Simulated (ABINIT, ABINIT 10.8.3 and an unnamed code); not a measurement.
# Do two plane-wave codes agree on CdBr2 (P6_3mc)?

Aim: repeat a many-body step on CdBr2 (P6_3mc) in a second program.

Method: LDA and many-body steps on it, plane waves, in ABINIT 10.8.3 and the unnamed code.

Report form: the programs' logs are mostly left out.

The database entry behind the starting cell has ideal inner coordinates that were not refined, so it need not match the best structure at ambient conditions.

### 1. The structure

Symmetry: P6_3mc, No. 186, hexagonal system. The conventional cell has a = 3.985 Å, b = 3.985 Å, c = 12.561 Å, α = 90.00°, β = 90.00°, γ = 120.00°. Cd has 6 Br at 2.79 Å nearest. Nearest to Br lie 3 Cd at 2.79 Å. Nearest to Br lie 3 Cd at 2.79 Å. Farther neighbours and most contacts between anions are not listed.

The cell and positions come from the Crystallography Open Database and are kept as given unless a step says otherwise.

### 2. Empty states on the mesh, 3×3×1 mesh, 380 bands

This step: ABINIT 10.8.3; DFT, LDA, plane waves, norm-conserving pseudopotentials.

The sums over transitions need many empty states on a uniform mesh; this step solves for them.

File run.abi:

```
acell 3*1.0 Angstrom
rprim 
  3.985000000011 -0.000000000003 0.000000000000
  -1.992500000003 3.451111234092 0.000000000000
  0.000000000000 0.000000000000 12.561000000000
ntypat 2
znucl 48 35
natom 6
typat 1 1 2 2 2 2
xred 
  0.333333333333 0.666666666667 0.375000000000
  0.666666666667 0.333333333333 0.875000000000
  0.333333333333 0.666666666667 0.000000000000
  0.666666666667 0.333333333333 0.500000000000
  0.000000000000 0.000000000000 0.250000000000
  0.000000000000 0.000000000000 0.750000000000
pp_dirpath "pseudos"
pseudos "Cd.upf, Br.upf"
ecut 47
ngkpt 3 3 1
nshiftk 1
shiftk 0 0 0
kptopt 1
chksymbreak 0
iscf -2
irdden 1
istwfk *1
nband 380
nbdbuf 34
tolwfr 1e-09
nstep 60
prtvol 0
indata_prefix "in"
outdata_prefix "out"
tmpdata_prefix "tmp"
```

Command:

```bash
$ OMP_NUM_THREADS=2 mpirun -n 3 abinit run.abi > log
```

This step gave:

```
gap                                                           : 2.527 eV
k of the valence top                                          : 0, 0, 0
k of the conduction bottom                                    : 0, 0, 0
least direct gap                                              : 2.527 eV
k points computed                                             : 3
lowest point of the top converged band, above the valence top : 80.8064 eV
```

On this mesh the gap is 2.527 eV.

The density comes from a self-consistent run that is not shown.

### 3. Screening, 3×3×1 mesh, 161 bands, screening to 141.5 eV

The RPA dielectric matrix is built and inverted for each q.

This step: RPA screening on LDA, plane waves, norm-conserving pseudopotentials.

run.abi: that of step 2 with these lines changed.

```diff
@@ -24,10 +24,11 @@
 chksymbreak 0
-iscf -2
-irdden 1
 istwfk *1
-nband 380
-nbdbuf 34
-tolwfr 1e-09
-nstep 60
-prtvol 0
+occopt 1
+irdwfk 1
+optdriver 3
+nband 161
+ecuteps 5.2
+inclvkb 2
+awtr 1
+symchi 1
 indata_prefix "in"
```

Command:

```bash
$ OMP_NUM_THREADS=1 mpirun -n 8 abinit run.abi > log
```

This step gave:

| Quantity | Value |
| --- | --- |
| ε∞ with local fields, on this mesh, along the program's q direction | 5.362 |
| the same without local fields | 6.098 |
| plasma frequency | 23.30 eV |
| plane waves in the screening matrix | 649 |

Local fields lower ε∞ by 12 %. On a Γ-centred mesh this coarse the value itself is usually too large, while a short band sum pulls it down.

### 4. ABINIT, norm-conserving, Godby-Needs plasmon pole

The self-energy is evaluated for the states that the input lists, and the levels follow from it, in one-shot runs by the linearised quasiparticle equation.

This step: G0W0 on LDA, plane waves, norm-conserving pseudopotentials.

run.abi: that of step 3 with these lines changed.

```diff
@@ -27,8 +27,15 @@
 irdwfk 1
-optdriver 3
+optdriver 4
 nband 161
+gwcalctyp 0
+ecutsigx 47
+symsigma 1
+nkptgw 1
+kptgw 
+  0.0000000000 0.0000000000 0.0000000000
+bdgw 
+  33 36
 ecuteps 5.2
-inclvkb 2
-awtr 1
-symchi 1
+irdscr 1
+ppmodel 1
 indata_prefix "in"
```

This step gave:

```
G0W0 gap on the points computed              : 4.294 eV
starting gap on the mesh                     : 2.527 eV
k of the valence top                         : 0, 0, 0
k of the conduction bottom                   : 0, 0, 0
Z at the valence top                         : 0.794
Z at the conduction bottom                   : 0.824
least direct G0W0 gap on the computed points : 4.294 eV
```

The gap on the mesh goes from 2.53 eV to 4.29 eV, a correction of +1.77 eV.

### 5. Screening, 3×3×1 mesh, 161 bands, screening to 141.5 eV

This step: RPA screening on LDA, plane waves, norm-conserving pseudopotentials.

run.abi: that of step 4 with these lines changed.

```diff
@@ -27,15 +27,14 @@
 irdwfk 1
-optdriver 4
+optdriver 3
 nband 161
-gwcalctyp 0
-ecutsigx 47
-symsigma 1
-nkptgw 1
-kptgw 
-  0.0000000000 0.0000000000 0.0000000000
-bdgw 
-  33 36
 ecuteps 5.2
-irdscr 1
-ppmodel 1
+inclvkb 2
+awtr 1
+symchi 1
+gwcalctyp 2
+nfreqre 16
+freqremax 40 eV
+nfreqim 8
+spmeth 1
+nomegasf 120
 indata_prefix "in"
```

This step gave:

| Item | Value |
| --- | --- |
| ε∞ with local fields, on this mesh, along the program's q direction | 5.466 |
| the same without local fields | 6.218 |
| plasma frequency | 23.30 eV |
| plane waves in the screening matrix | 649 |

### 6. ABINIT, norm-conserving, contour deformation

This step: G0W0 on LDA, plane waves, norm-conserving pseudopotentials.

run.abi: that of step 5 with these lines changed.

```diff
@@ -27,14 +27,15 @@
 irdwfk 1
-optdriver 3
+optdriver 4
 nband 161
+gwcalctyp 2
+ecutsigx 47
+symsigma 1
+nkptgw 1
+kptgw 
+  0.0000000000 0.0000000000 0.0000000000
+bdgw 
+  33 36
 ecuteps 5.2
-inclvkb 2
-awtr 1
-symchi 1
-gwcalctyp 2
-nfreqre 16
-freqremax 40 eV
-nfreqim 8
-spmeth 1
-nomegasf 120
+irdscr 1
+gwmem 01
 indata_prefix "in"
```

Numbers from this step:

* G0W0 gap on the points computed: 4.212 eV
* starting gap on the mesh: 2.527 eV
* k of the valence top: 0, 0, 0
* k of the conduction bottom: 0, 0, 0
* Z at the valence top: 0.754
* Z at the conduction bottom: 0.804
* least direct G0W0 gap on the computed points: 4.212 eV

Against G0W0 in ABINIT (3×3×1 mesh, 161 bands, screening to 141.5 eV, Godby-Needs plasmon pole), the gap moves by −0.082 eV.

### 7. The unnamed code, norm-conserving, Godby-Needs plasmon pole

This step: unnamed code; G0W0 on LDA, plane waves, norm-conserving pseudopotentials.

G0W0 replaces the xc potential by the self-energy, built once from these orbitals. Only a window of levels is corrected, while the sums run over the empty bands that the input names.

File input.yaml:

```yaml
crystal:
  lattice:
    - [3.985, 0.0, 0.0]
    - [-1.9925, 3.4511112341, 0.0]
    - [0.0, 0.0, 12.561]
  atoms:
    - { symbol: Cd, position: [0.3333333333, 0.6666666667, 0.375] }
    - { symbol: Cd, position: [0.6666666667, 0.3333333333, 0.875] }
    - { symbol: Br, position: [0.3333333333, 0.6666666667, 0.0] }
    - { symbol: Br, position: [0.6666666667, 0.3333333333, 0.5] }
    - { symbol: Br, position: [0.0, 0.0, 0.25] }
    - { symbol: Br, position: [0.0, 0.0, 0.75] }
kpoints:
  mp_grid: { grid: [3, 3, 1] }
hamiltonian:
  xc: lda
  pseudopotentials: { kind: nc, accuracy: standard }
scf:
  occupations: { method: fixed }
gw:
  n_empty_bands: 127
  ecut_chi: 141.5
  qp_bands: [v2, c2]
  qp_kpoints: [[0.0, 0.0, 0.0]]
  screening: { model: godby_needs }
  pair_densities: pseudo
  plasmon_pole_fit_frequency: 23.2973
basis:
  ecutwfc: 1278.94
```

Command:

```bash
$ dft run input.yaml --threads 8 --pin off --max-ram 14745MiB --backend cpu --events-out ev --progress --plain --runs-dir out
```

Run time: 15 s. Hardware: 8 threads; peak memory 2 GiB.

Numbers from this step:

```yaml
g0w0_gap_on_the_points_computed: 4.288 eV
starting_gap_on_the_mesh: 2.506 eV
z_at_the_valence_top: 0.7915
z_at_the_conduction_bottom: 0.8233
k_of_the_valence_top: 0, 0, 0
k_of_the_conduction_bottom: 0, 0, 0
gap_by_the_linearised_equation: 4.298 eV
```

Against G0W0 in ABINIT (3×3×1 mesh, 161 bands, screening to 141.5 eV, Godby-Needs plasmon pole), the gap moves by −0.006 eV.

### 8. The unnamed code, PAW, contour deformation

This step: G0W0 on LDA, plane waves, PAW.

input.yaml: that of step 7 with these lines changed.

```diff
@@ -16,3 +16,2 @@
   xc: lda
-  pseudopotentials: { kind: nc, accuracy: standard }
 scf:
@@ -24,6 +23,2 @@
   qp_kpoints: [[0.0, 0.0, 0.0]]
-  screening: { model: godby_needs }
-  pair_densities: pseudo
-  plasmon_pole_fit_frequency: 23.2973
-basis:
-  ecutwfc: 1278.94
+  screening: { model: contour_deformation }
```

It took 6.3 s on 8 threads; peak memory 0.76 GiB; 41 s of CPU time.

Numbers from this step:

```yaml
g0w0_gap_on_the_points_computed: 4.099 eV
starting_gap_on_the_mesh: 2.508 eV
z_at_the_valence_top: 0.7611
z_at_the_conduction_bottom: 0.8041
k_of_the_valence_top: 0, 0, 0
k_of_the_conduction_bottom: 0, 0, 0
gap_by_the_linearised_equation: 4.123 eV
```

Against G0W0 in ABINIT (3×3×1 mesh, 161 bands, screening to 141.5 eV, contour deformation), the gap moves by −0.113 eV.

### 9. The unnamed code, norm-conserving, contour deformation

This step: G0W0 on LDA, plane waves, norm-conserving pseudopotentials.

input.yaml: that of step 8 with these lines changed.

```diff
@@ -16,2 +16,3 @@
   xc: lda
+  pseudopotentials: { kind: nc, accuracy: standard }
 scf:
@@ -24 +25,4 @@
   screening: { model: contour_deformation }
+  pair_densities: pseudo
+basis:
+  ecutwfc: 1278.94
```

Wall time 16 s (8 threads); peak memory 2 GiB; 1.9 min of CPU time.

Numbers from this step:

* G0W0 gap on the points computed: 4.224 eV
* starting gap on the mesh: 2.506 eV
* k of the valence top: 0, 0, 0
* k of the conduction bottom: 0, 0, 0
* gap by the linearised equation: 4.249 eV

Against G0W0 in ABINIT (3×3×1 mesh, 161 bands, screening to 141.5 eV, contour deformation), the gap moves by +0.012 eV.

### 10. The runs together

Times are wall times on the hardware named with each run, good to a factor of about two.

```csv
run,mesh,bands,screening cutoff (eV),DFT gap (eV),gap on the mesh (eV),direct (eV),ε∞ used,time
"ABINIT, norm-conserving, Godby-Needs plasmon pole",3×3×1,161,141.5,2.527,4.294,4.294,5.36,-
"ABINIT, norm-conserving, contour deformation",3×3×1,161,141.5,2.527,4.212,4.212,5.47,-
"unnamed code, norm-conserving, Godby-Needs plasmon pole",3×3×1,161,141.5,2.506,4.288,-,4.97,15 s
"unnamed code, PAW, contour deformation",3×3×1,161,141.5,2.508,4.099,-,4.98,6.3 s
"unnamed code, norm-conserving, contour deformation",3×3×1,161,141.5,2.506,4.224,-,4.97,16 s
```

### 11. Results

| Item | Value |
| --- | --- |
| ABINIT, norm-conserving, Godby-Needs plasmon pole | 4.294 eV |
| ABINIT, norm-conserving, contour deformation | 4.212 eV |
| unnamed code, norm-conserving, Godby-Needs plasmon pole | 4.288 eV |
| unnamed code, PAW, contour deformation | 4.099 eV |
| unnamed code, norm-conserving, contour deformation | 4.224 eV |
| known limits | not at the basis limit; no spin-orbit coupling; coarse k mesh |

What this shows: unnamed code, norm-conserving, Godby-Needs plasmon pole lies −0.006 eV from ABINIT, norm-conserving, Godby-Needs plasmon pole; the starts differ by −0.021 eV and the shifts by +0.014 eV. The unnamed code solves the quasiparticle equation for its root while ABINIT linearises it; linearised, the unnamed code gives 4.298 eV, +0.004 eV from ABINIT. The unnamed code, PAW, contour deformation lies −0.113 eV from ABINIT, norm-conserving, contour deformation; the starts differ by −0.019 eV and the shifts by −0.094 eV. The unnamed code solves the quasiparticle equation for its root while ABINIT linearises it; linearised, the unnamed code gives 4.123 eV, −0.089 eV from ABINIT. The unnamed code, norm-conserving, contour deformation lies +0.012 eV from ABINIT, norm-conserving, contour deformation; the starts differ by −0.021 eV and the shifts by +0.033 eV. The unnamed code solves the quasiparticle equation for its root while ABINIT linearises it; linearised, the unnamed code gives 4.249 eV, +0.037 eV from ABINIT. Rows with PAW differ in potentials and in the treatment of core-valence exchange; only pairs with norm-conserving files and the same frequency model test the programs themselves. The unnamed code builds its density on the GW mesh itself and its time holds the whole chain; ABINIT read a density from a denser mesh. Bands and cutoff are finite, so the gap is not at the basis limit. The miss can reach some tenths of an eV and take either sign; the mesh is an error of its own. In the G0W0 runs levels were corrected at 1 k point alone, so a gap called «on the mesh» is the least over those, and an edge elsewhere would be missed. The 3×3×1 mesh is coarse for this cell (its supercell is 12 Å along the shortest edge). The RPA ε∞ on it, from the LDA start, is 4.15 and 5.38; such meshes misread the long-range screening, most where the gap is narrow. The many-body steps are scalar-relativistic: spin-orbit coupling is not in them.

[Paths, hosts, dates, memory and timing lines, banners, echoed tables and standing remarks are left out of the program output.]

[Logs are printed without paths, hosts, clocks, repeated set-up lines and the standing remarks that a program may print on its own settings, such as how far it seeks lower states.]

[Runs of the session that timed out or met a known fault of the program may be left out.]

[Hosts, paths, dates, database ids (printed as entryN), source tags and the programs' standing remarks are cut or masked in the printed files.]

[G0W0 gaps are taken among the corrected bands and points alone; a level outside them can change the order at an edge.]

[Where the unnamed code stands beside ABINIT at settings called matched, ABINIT's density can come from a denser mesh and the files from another edition; pairs whose starting gaps differed by over 0.03 eV were left out, so agreement reads better than it is.]
